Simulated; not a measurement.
## Cost against accuracy in the optics of SnSe2

Aim: to see which settings the spectrum of SnSe2 depends on, and what each costs.

Main program and level: unnamed code; DFT, PBE, plane-wave PAW, default files, scalar-relativistic, independent-particle optical response without local fields.

### Step 1. Starting point

The cell holds 3 atoms: 1 Sn and 2 Se. Cell: a = 3.811 Å, b = 3.811 Å, c = 29.911 Å, α = 90.0°, β = 90.0°, γ = 120.0°. It derives from SnSe2. One layer cut from layered SnSe2. Vacuum lies along c. The height across the vacuum is the one that the program set for its solve, not the one typed.

### Step 2. Relaxation

The structure was built or cut out here, so it is relaxed before any spectrum is computed.

This step: DFT, PBE, plane-wave PAW, default files, scalar-relativistic, relaxation.

File input.yaml:

```yaml
crystal:
  lattice:
    - [3.811, 0.0, 0.0]
    - [-1.9055, 3.30042281, 0.0]
    - [0.0, 0.0, 19.055728]
  atoms:
    - { symbol: Sn, position: [0.0, 0.0, 0.5] }
    - { symbol: Se, position: [0.33333333, 0.66666667, 0.41982127] }
    - { symbol: Se, position: [0.66666667, 0.33333333, 0.58017873] }
  periodic: [true, true, false]
kpoints:
  mp_grid: { grid: [8, 8, 1] }
scf:
  occupations: { method: fermi_dirac, width: 0.05 }
hamiltonian:
  xc: pbe
  pseudopotentials: { kind: paw }
output:
  forces: true
  stress: true
relax:
  f_tol: 0.02
  max_steps: 50
  cell: {}
```

The run is started by

```console
> dft run input.yaml --threads 4 --pin off --max-ram 8192MiB --backend cpu --events-out ev --progress --plain --runs-dir out
```

Numbers of over 12 decimals in the logs are rounded to 6 here.

What it wrote:

```text
[...]
F+E_penalty+E_count = -16963.38420045 eV   max|allowed force component| = 1.297e-2 eV/Å   (the final SCF, on the basis selected at the relaxed cell)
  cell:  # Å, volume = 387.0753 Å³
    - [3.865571, 0.0, 0]
    - [-1.932785, 3.347682, 0]
    - [0, 0, 29.911456]
  atoms:
    - { symbol: Sn, position: [0, 0, 0.318536] }
    - { symbol: Se, position: [0.333333, 0.666667, 0.265135] }
    - { symbol: Se, position: [0.666667, 0.333333, 0.371937] }
[key lines of the parts left out:]
SCF converged after 7 iterations
Free energy (F): -16963.384200 eV
Fermi energy:    -5.623784 eV
P = ½ c Tr σ = 0.0425 N/m
```

Run time: 7.5 s. Hardware: 4 threads of Arm Neoverse V2, shared host; peak memory 0.65 GiB; 27 s of CPU time.

With the open boundary the program solves in a cell lengthened to 29.9 Å along the normal; volumes below are of that cell.

Step by step:

| step | energy less that of the first step (eV) | largest force component (eV/Å) | volume (Å³) |
| --- | --- | --- | --- |
| 1 | 0.0000 | 0.8660 | 376.22 |
| 2 | 0.0436 | 1.0063 | 380.31 |
| 3 | -0.0847 | 0.0932 | 385.85 |
| 4 | -0.0859 | 0.0126 | 387.08 |
| 5* | -0.0863 | 0.0130 | 387.08 |

Relaxation steps marked * repeat the geometry before them on a plane-wave basis chosen anew for their cell, so energy and pressure can jump there. Relaxation step 2 was tried and not accepted.

Forces are held to the 12 operations that the run works with; a distortion that breaks them can't arise in this run.

| cell as run | before | after | change |
| --- | --- | --- | --- |
| a (Å) | 3.811 | 3.866 | +1.4 % |
| b (Å) | 3.811 | 3.866 | +1.4 % |

The atoms that moved most (Å, along periodic axes as changes of fractional coordinates times the final cell, across vacuum about the mean position):

| atom | dx | dy | dz | length |
| --- | --- | --- | --- | --- |
| Se2 | 0.000 | 0.000 | -0.069 | 0.069 |
| Se3 | 0.000 | 0.000 | 0.069 | 0.069 |

The relaxed structure:

```xyz
3
Lattice="3.8656 0.0000 0.0000 -1.9328 3.3477 0.0000 0.0000 0.0000 29.9115" Properties=species:S:1:pos:R:3
Sn    0.0000    0.0000    9.5279
Se    0.0000    2.2318    7.9306
Se    1.9328    1.1159   11.1252
```

The relaxation ends with a largest force component of 0.013 eV/Å.

### Step 3. Spectrum

With the density converged, the vertical transitions are summed over the zone.

This step: DFT, PBE, plane-wave PAW, default files, scalar-relativistic, independent-particle optical response without local fields.

File input.yaml:

```yaml
crystal:
  lattice:
    - [3.865570654, 0.0, 0.0]
    - [-1.932785327, 3.3476823865, 0.0]
    - [0.0, 0.0, 18.19]
  atoms:
    - { symbol: Sn, position: [0.0, 0.0, 0.5] }
    - { symbol: Se, position: [0.3333333333, 0.6666666667, 0.4121880472] }
    - { symbol: Se, position: [0.6666666667, 0.3333333333, 0.5878119528] }
kpoints:
  mp_grid: { grid: [8, 8, 1] }
scf:
  occupations: { method: fixed }
hamiltonian:
  xc: pbe
  pseudopotentials: { kind: paw }
output:
  optics:
    e_range: [0, 20]
    de: 0.05
    sigma: 0.1
    nscf_kmesh: { grid: [15, 15, 1] }
    bands: { spectra_wanted_up_to: 20 }
```

What it wrote:

```text
[...]
Crystal: 3 atoms, lattice volume = 235.391 Å³
Basis set: ecut = 420 eV, 4621 PW (Γ)
Bands: 28, of which v1, the nominal top of the filled ones, is band 23 counted from 1 (22 counted from 0)
[...]
k-points: 10 of 64
[...]
SCF 1 converged in 9 iterations: F = -16963.384278 eV  dr2 = 7.44e-12
[...]
SCF converged after 9 iterations
Free energy (F): -16963.384278 eV
[...]
Fermi energy:    -1.433502 eV
[...]
(head of the table of spectra)
# eps_inf(xx yy zz) = 4.679928 4.679928 3.406254
# eps_inf_bands = all
# eps_inf_summed_bands(xx yy zz) = 4.659047 4.659047 3.385328
# eps_inf_completed(xx yy zz) = 4.679928 4.679928 3.406254
# k_sum = mesh_cells
# eps2_relative_error = 0.0005
# eps_inf_relative_error = 0.0039
# f_sum_n_eff(xx yy zz) = 21.034989 21.034989 20.986696 of n_electrons = 46.000000
# f_sum_n_eff_momentum_only(xx yy zz) = 17.109615 17.109615 17.022897
# n_bands = 96
# n_bands_set_by = photon_energy
# valid_up_to_ev = 26.398602
# evaluated_top_ev = 76.500000
# all_electron_strengths = true
# band_completion = completed
# lanczos_steps = 5
# wanted_up_to_ev = 20.000000
# change_inside_cells = 0.0003 (estimated)
```

Wall time 31 s (4 threads); peak memory 1.4 GiB; 2 min of CPU time.

Numbers from this step:

* static polarisability along x: 5.327 Å
* onset (0.5 % absorbance, or the direct gap if higher): 1.359 eV
* strongest absorbance peak: 4.444 eV
* peak absorbance: 24.20 %
* least direct gap on the mesh: 1.116 eV
* bands summed: 96
* spectra valid up to: 26.40 eV
* program's estimate of the k-sum error in Im epsilon: 0.05 %
* electrons in the f-sum: 21.03

The absorbance of the free sheet, E ∥ x or y has structure finer than the step of the table below, so its rows give means over 0.5 eV, whole bins alone (the curve runs from 0 to 20 eV). Peaks (eV: height): 3.30: 21.6, 4.45: 24.2, 5.65: 17.1, 6.05: 17.2, 8.40: 13.1.

Table of absorbance of the free sheet, E ∥ x or y by photon energy; means over each step:

photon energy (eV), absorbance of the free sheet, E ∥ x or y (%) and a bar:
```
      0.5        0.0 
      1.0        0.1 
      1.5        0.9 #
      2.0        3.3 #####
      2.5        5.4 ########
      3.0       12.6 ###################
      3.5       14.4 ######################
      4.0       13.0 ####################
      4.5       19.7 ##############################
      5.0       14.6 ######################
      5.5       13.6 #####################
      6.0       14.8 #######################
      6.5        9.5 ##############
      7.0        5.8 #########
      7.5        4.9 ########
      8.0        8.8 #############
      8.5       12.0 ##################
      9.0        8.1 ############
      9.5        6.6 ##########
     10.0        4.7 #######
     10.5        4.4 #######
     11.0        5.9 #########
     11.5        5.1 ########
     12.0        4.2 ######
     12.5        4.1 ######
     13.0        3.6 ######
     13.5        3.7 ######
     14.0        2.9 ####
     14.5        2.6 ####
     15.0        2.6 ####
     15.5        2.0 ###
     16.0        1.6 ##
     16.5        1.6 ###
     17.0        2.1 ###
     17.5        1.6 ##
     18.0        1.5 ##
     18.5        1.3 ##
     19.0        1.2 ##
     19.5        1.4 ##
```

### Step 4. Settings drawn wide

Against step 3, at the same geometry, the threshold changes.

A run with unusual but legal settings.

Edit input.yaml of step 3 so:

```diff
@@ -13,2 +13,3 @@
   occupations: { method: fixed }
+  convergence: { dr2_threshold: 1.0e-08 }
 hamiltonian:
```

What it wrote:

```text
Warning: scf.convergence.dr2_threshold = 1e-8 eV is looser than 1e-11 eV, the default for `output.optics` on PAW and all-electron files: empty levels that such a close leaves unsettled move lines of the spectra; leave scf.convergence.dr2_threshold unset, or set it to the tightest value that every SCF of the run reaches
[...]
Crystal: 3 atoms, lattice volume = 235.391 Å³
Basis set: ecut = 420 eV, 4621 PW (Γ)
Bands: 28, of which v1, the nominal top of the filled ones, is band 23 counted from 1 (22 counted from 0)
[...]
k-points: 10 of 64
[...]
SCF 1 converged in 7 iterations: F = -16963.384278 eV  dr2 = 2.71e-9
[...]
SCF converged after 7 iterations
Free energy (F): -16963.384278 eV
[...]
Fermi energy:    -1.433475 eV
[...]
(head of the table of spectra)
# eps_inf(xx yy zz) = 4.679953 4.679953 3.406263
# eps_inf_bands = all
# eps_inf_summed_bands(xx yy zz) = 4.659072 4.659072 3.385337
# eps_inf_completed(xx yy zz) = 4.679953 4.679953 3.406263
# k_sum = mesh_cells
# eps2_relative_error = 0.0005
# eps_inf_relative_error = 0.0039
# f_sum_n_eff(xx yy zz) = 21.035032 21.035032 20.986744 of n_electrons = 46.000000
# f_sum_n_eff_momentum_only(xx yy zz) = 17.109627 17.109627 17.022910
# n_bands = 96
# n_bands_set_by = photon_energy
# valid_up_to_ev = 26.398625
# evaluated_top_ev = 76.500000
# all_electron_strengths = true
# band_completion = completed
# lanczos_steps = 5
# wanted_up_to_ev = 20.000000
# change_inside_cells = 0.0003 (estimated)
```

Wall time 30 s (4 threads); peak memory 1.4 GiB.

Read-outs, printed or worked out from the files:

| Item | Value |
| --- | --- |
| electrons in the f-sum | 21.04 |

The absorbance of the free sheet has structure finer than the step of the table below, so its rows give means over 0.5 eV, whole bins alone (the curve runs from 0 to 20 eV). Peaks (eV: height): base run 3.30: 21.6, 4.45: 24.2, 5.65: 17.1, 6.05: 17.2, 8.40: 13.1; settings drawn wide 3.30: 21.6, 4.45: 24.2, 5.65: 17.1, 6.05: 17.2, 8.40: 13.1.

The runs together. The absorbance of the free sheet by photon energy; means over each step:

| photon energy (eV) | base run (%) | settings drawn wide (%) |
| --- | --- | --- |
| 0.5 | 0 | 0 |
| 1.0 | 0.0661 | 0.0662 |
| 1.5 | 0.889 | 0.889 |
| 2.0 | 3.29 | 3.29 |
| 2.5 | 5.35 | 5.35 |
| 3.0 | 12.6 | 12.6 |
| 3.5 | 14.4 | 14.4 |
| 4.0 | 13.0 | 13.0 |
| 4.5 | 19.7 | 19.7 |
| 5.0 | 14.6 | 14.6 |
| 5.5 | 13.6 | 13.6 |
| 6.0 | 14.8 | 14.8 |
| 6.5 | 9.50 | 9.50 |
| 7.0 | 5.85 | 5.85 |
| 7.5 | 4.93 | 4.93 |
| 8.0 | 8.83 | 8.83 |
| 8.5 | 12.0 | 12.0 |
| 9.0 | 8.14 | 8.14 |
| 9.5 | 6.57 | 6.57 |
| 10.0 | 4.72 | 4.72 |
| 10.5 | 4.36 | 4.36 |
| 11.0 | 5.91 | 5.91 |
| 11.5 | 5.06 | 5.06 |
| 12.0 | 4.21 | 4.21 |
| 12.5 | 4.05 | 4.05 |
| 13.0 | 3.62 | 3.63 |
| 13.5 | 3.71 | 3.71 |
| 14.0 | 2.91 | 2.91 |
| 14.5 | 2.61 | 2.61 |
| 15.0 | 2.62 | 2.62 |
| 15.5 | 2.00 | 2.00 |
| 16.0 | 1.60 | 1.60 |
| 16.5 | 1.64 | 1.64 |
| 17.0 | 2.09 | 2.09 |
| 17.5 | 1.57 | 1.57 |
| 18.0 | 1.52 | 1.52 |
| 18.5 | 1.30 | 1.30 |
| 19.0 | 1.16 | 1.16 |
| 19.5 | 1.42 | 1.42 |

The static polarisability stays at 5.33 Å, the least direct gap stays at 1.12 eV, the onset stays at 1.36 eV and the strongest peak stays at 4.44 eV, at about the same cost.

### Step 5. Biaxial strain, x -4.0 %, y -4.0 %

How does the response follow a deformation of the cell?

input.yaml, the sections that differ from step 4:

```yaml
crystal:
  lattice:
    - [3.7109478278, 0.0, 0.0]
    - [-1.8554739139, 3.213775091, 0.0]
    - [0.0, 0.0, 18.19]
  atoms:
    - { symbol: Sn, position: [0.0, 0.0, 0.5] }
    - { symbol: Se, position: [0.3333333333, 0.6666666667, 0.4121880472] }
    - { symbol: Se, position: [0.6666666667, 0.3333333333, 0.5878119528] }
scf:
  occupations: { method: fixed }
# kpoints, hamiltonian, output: as in step 4
```

What it wrote:

```text
[...]
Crystal: 3 atoms, lattice volume = 216.937 Å³
Basis set: ecut = 420 eV, 4261 PW (Γ)
Bands: 28, of which v1, the nominal top of the filled ones, is band 23 counted from 1 (22 counted from 0)
[...]
k-points: 10 of 64
[...]
SCF 1 converged in 9 iterations: F = -16963.249387 eV  dr2 = 4.15e-12
[...]
SCF converged after 9 iterations
Free energy (F): -16963.249387 eV
[...]
Fermi energy:    -0.789115 eV
[...]
(head of the table of spectra)
# eps_inf(xx yy zz) = 4.542869 4.542869 3.398405
# eps_inf_bands = all
# eps_inf_summed_bands(xx yy zz) = 4.520641 4.520641 3.376116
# eps_inf_completed(xx yy zz) = 4.542869 4.542869 3.398405
# k_sum = mesh_cells
# eps2_relative_error = 0.0006
# eps_inf_relative_error = 0.0039
# f_sum_n_eff(xx yy zz) = 21.218308 21.218308 21.150116 of n_electrons = 46.000000
# f_sum_n_eff_momentum_only(xx yy zz) = 17.069204 17.069204 17.055418
# n_bands = 93
# n_bands_set_by = photon_energy
# valid_up_to_ev = 26.680662
# evaluated_top_ev = 77.000000
# all_electron_strengths = true
# band_completion = completed
# lanczos_steps = 5
# wanted_up_to_ev = 20.000000
# change_inside_cells = 0.0005 (estimated)
```

Elapsed: 27 s, on 4 threads; peak memory 1.3 GiB.

Numbers from this step:

| Quantity | Value |
| --- | --- |
| static polarisability along x | 5.128 Å |
| onset (0.5 % absorbance, or the direct gap if higher) | 1.433 eV |
| strongest absorbance peak | 4.555 eV |
| peak absorbance | 25.07 % |
| least direct gap on the mesh | 1.201 eV |
| bands summed | 93 |
| spectra valid up to | 26.68 eV |
| program's estimate of the k-sum error in Im epsilon | 0.06 % |
| electrons in the f-sum | 21.22 |

The atoms keep their fractional positions in the strained cell; they aren't relaxed.

The absorbance of the free sheet has structure finer than the step of the table below, so its rows give means over 0.5 eV, whole bins alone (the curve runs from 0 to 20 eV). Peaks (eV: height): base run 3.30: 21.6, 4.45: 24.2, 5.65: 17.1, 6.05: 17.2, 8.40: 13.1; biaxial strain, x -4.0 %, y -4.0 % 3.40: 18.2, 4.55: 25.1, 6.15: 20.8, 6.80: 14.7, 8.60: 12.5.

The runs together. The absorbance of the free sheet by photon energy; means over each step:

| photon energy (eV) | base run (%) | biaxial strain, x -4.0 %, y -4.0 % (%) |
| --- | --- | --- |
| 0.5 | 0 | 0 |
| 1.0 | 0.0661 | 0.0236 |
| 1.5 | 0.889 | 0.549 |
| 2.0 | 3.29 | 1.59 |
| 2.5 | 5.35 | 4.60 |
| 3.0 | 12.6 | 8.51 |
| 3.5 | 14.4 | 17.5 |
| 4.0 | 13.0 | 14.7 |
| 4.5 | 19.7 | 19.1 |
| 5.0 | 14.6 | 14.4 |
| 5.5 | 13.6 | 15.7 |
| 6.0 | 14.8 | 17.7 |
| 6.5 | 9.50 | 11.5 |
| 7.0 | 5.85 | 11.0 |
| 7.5 | 4.93 | 7.69 |
| 8.0 | 8.83 | 10.0 |
| 8.5 | 12.0 | 11.7 |
| 9.0 | 8.14 | 9.39 |
| 9.5 | 6.57 | 7.35 |
| 10.0 | 4.72 | 5.44 |
| 10.5 | 4.36 | 4.15 |
| 11.0 | 5.91 | 5.34 |
| 11.5 | 5.06 | 5.56 |
| 12.0 | 4.21 | 4.65 |
| 12.5 | 4.05 | 4.39 |
| 13.0 | 3.62 | 3.72 |
| 13.5 | 3.71 | 3.70 |
| 14.0 | 2.91 | 3.15 |
| 14.5 | 2.61 | 2.71 |
| 15.0 | 2.62 | 2.36 |
| 15.5 | 2.00 | 2.45 |
| 16.0 | 1.60 | 2.19 |
| 16.5 | 1.64 | 1.71 |
| 17.0 | 2.09 | 1.64 |
| 17.5 | 1.57 | 1.66 |
| 18.0 | 1.52 | 1.63 |
| 18.5 | 1.30 | 1.41 |
| 19.0 | 1.16 | 1.27 |
| 19.5 | 1.42 | 1.08 |

The static polarisability goes from 5.33 to 5.13 Å, the least direct gap goes from 1.12 to 1.20 eV, the onset goes from 1.36 to 1.43 eV and the strongest peak goes from 4.44 to 4.55 eV, at about the same cost.

### Step 6. One more variant

In this try the input is made faulty on purpose, to show what that does.

Edit input.yaml of step 5 so:

```diff
@@ -2,4 +2,4 @@
   lattice:
-    - [3.7109478278, 0.0, 0.0]
-    - [-1.8554739139, 3.213775091, 0.0]
+    - [3.865570654, 0.0, 0.0]
+    - [-1.932785327, 3.3476823865, 0.0]
     - [0.0, 0.0, 18.19]
@@ -13,2 +13,3 @@
   occupations: { method: fixed }
+  max_iter: 60
 hamiltonian:
@@ -21,3 +22,4 @@
     sigma: 0.1
-    nscf_kmesh: { grid: [15, 15, 1] }
+    nscf_kmesh: { grid: [1, 1, 1] }
     bands: { spectra_wanted_up_to: 20 }
+    kdotp_interpolation: "off"
```

What it wrote:

```text
[...]
Crystal: 3 atoms, lattice volume = 235.391 Å³
Basis set: ecut = 420 eV, 4621 PW (Γ)
Bands: 28, of which v1, the nominal top of the filled ones, is band 23 counted from 1 (22 counted from 0)
Symmetry: 12 space group operations
[...]
k-points: 10 of 64
[...]
SCF iter   1: F=—  HF=-16963.383290 eV  |F-HF|=—  |Δ(HF+E_count)|=         —  Δρ=8.68e-4  dr2=4.17e-3  ethr=1.77e-3  ⟨swp⟩=5.1  Hψ=1042  notcnv=0  defer=29
[...]
SCF iter   9: F=-16963.384278 eV  HF=-16963.384278 eV  |F-HF|=7.28e-12  |Δ(HF+E_count)|=  2.18e-11  Δρ=5.74e-8  dr2=7.44e-12  ethr=1.00e-12  ⟨swp⟩=13.6  Hψ=1345  notcnv=0
SCF 1 converged in 9 iterations: F = -16963.384278 eV  dr2 = 7.44e-12
[...]
NSCF: frozen V_eff on 1 k-points
WARN: output.optics: on 3 of the rows wanted, those up to 20.000 eV, the energy-loss function is not bounded in the bands left out, and is left empty along some axis. In full: what the bands over the 96 summed would add to eps1, eps2 and the energy-loss function is held between a lower and an upper bound (12 Lanczos steps). eps1, eps2 and their loss function (loss_summed_bands) are given on every row as the summed ba [...]
SCF converged after 9 iterations
Free energy (F): -16963.384278 eV
[...]
Internal energy: -16963.384278 eV  (E = F + TS)
E sigma→0 (E₀):  -16963.384278 eV
Fermi energy:    -1.433502 eV
[...]
--- Band table (eV; the first three rows and the last of 10) ---
  k-point 0: bands = [... 19 lower, -1.8958, -1.8958, -1.5168, -1.5168, 0.0716, 1.6223, 3.1380, 3.1380, ... 1 higher]
  k-point 1: bands = [... 19 lower, -2.4357, -2.3222, -2.1945, -1.4335, 0.6681, 2.2872, 3.0820, 3.4652, ... 1 higher]
  k-point 2: bands = [... 19 lower, -3.2470, -2.9519, -2.2124, -1.5284, 0.3657, 2.6156, 4.0162, 4.0217, ... 1 higher]
  k-point 9: bands = [... 19 lower, -4.8000, -4.2777, -2.3420, -2.1080, 0.3275, 3.7030, 3.8866, 4.8530, ... 1 higher]
```

The job ended after 2.5 s (4 threads; peak memory 0.47 GiB).

The run finished. A setting was moved off its sound value on purpose, so it serves as a test and not as the result.

The fault put into the input: one k-point with the interpolation off (output.optics.kdotp_interpolation = "off" and output.optics.nscf_kmesh.grid = [1, 1, 1]).

The base run's input doesn't have this fault.

The static polarisability goes from 5.33 to 40.6 Å and the least direct gap goes from 1.12 to 1.59 eV, in 8.3 % of the base run's time.

The absorbance of the free sheet has structure finer than the step of the table below, so its rows give means over 0.5 eV, whole bins alone (the curve runs from 0 to 20 eV). Peaks (eV: height): sound run 3.30: 21.6, 4.45: 24.2, 5.65: 17.1, 6.05: 17.2, 8.40: 13.1; this run 2.00: 37.2, 3.15: 39.8, 4.65: 46.6, 9.00: 32.0, 9.30: 48.9, 12.35: 38.7, 12.60: 23.7.

The runs together. The absorbance of the free sheet by photon energy; means over each step:

| photon energy (eV) | sound run (%) | this run (%) |
| --- | --- | --- |
| 0.5 | 0 | 0 |
| 1.0 | 0.0661 | 0 |
| 1.5 | 0.889 | 0.150 |
| 2.0 | 3.29 | 21.0 |
| 2.5 | 5.35 | 0.0101 |
| 3.0 | 12.6 | 19.4 |
| 3.5 | 14.4 | 3.02 |
| 4.0 | 13.0 | 0 |
| 4.5 | 19.7 | 20.9 |
| 5.0 | 14.6 | 3.81 |
| 5.5 | 13.6 | 0.0316 |
| 6.0 | 14.8 | 2.97 |
| 6.5 | 9.50 | 0.00462 |
| 7.0 | 5.85 | 1.76 |
| 7.5 | 4.93 | 0.152 |
| 8.0 | 8.83 | 0.0113 |
| 8.5 | 12.0 | 0.00334 |
| 9.0 | 8.14 | 20.9 |
| 9.5 | 6.57 | 17.7 |
| 10.0 | 4.72 | 7.88 |
| 10.5 | 4.36 | 0.857 |
| 11.0 | 5.91 | 1.09 |
| 11.5 | 5.06 | 1.24 |
| 12.0 | 4.21 | 7.99 |
| 12.5 | 4.05 | 22.5 |
| 13.0 | 3.62 | 0.232 |
| 13.5 | 3.71 | 1.31 |
| 14.0 | 2.91 | 0.00615 |
| 14.5 | 2.61 | 0.129 |
| 15.0 | 2.62 | 0.00278 |
| 15.5 | 2.00 | 2.09 |
| 16.0 | 1.60 | 1.5e-4 |
| 16.5 | 1.64 | 0.0605 |
| 17.0 | 2.09 | 0.00149 |
| 17.5 | 1.57 | 0.303 |
| 18.0 | 1.52 | 3.42 |
| 18.5 | 1.30 | 0.0939 |
| 19.0 | 1.16 | 0.682 |
| 19.5 | 1.42 | 0.335 |

[end of part 1 of 2]

[Logs are printed without paths, hosts, clocks, repeated set-up lines and the standing remarks that a program may print on its own settings, such as how far it seeks lower states.]

[Hosts, paths, dates, database ids (printed as entryN), source tags and the programs' standing remarks are cut or masked in the printed files.]
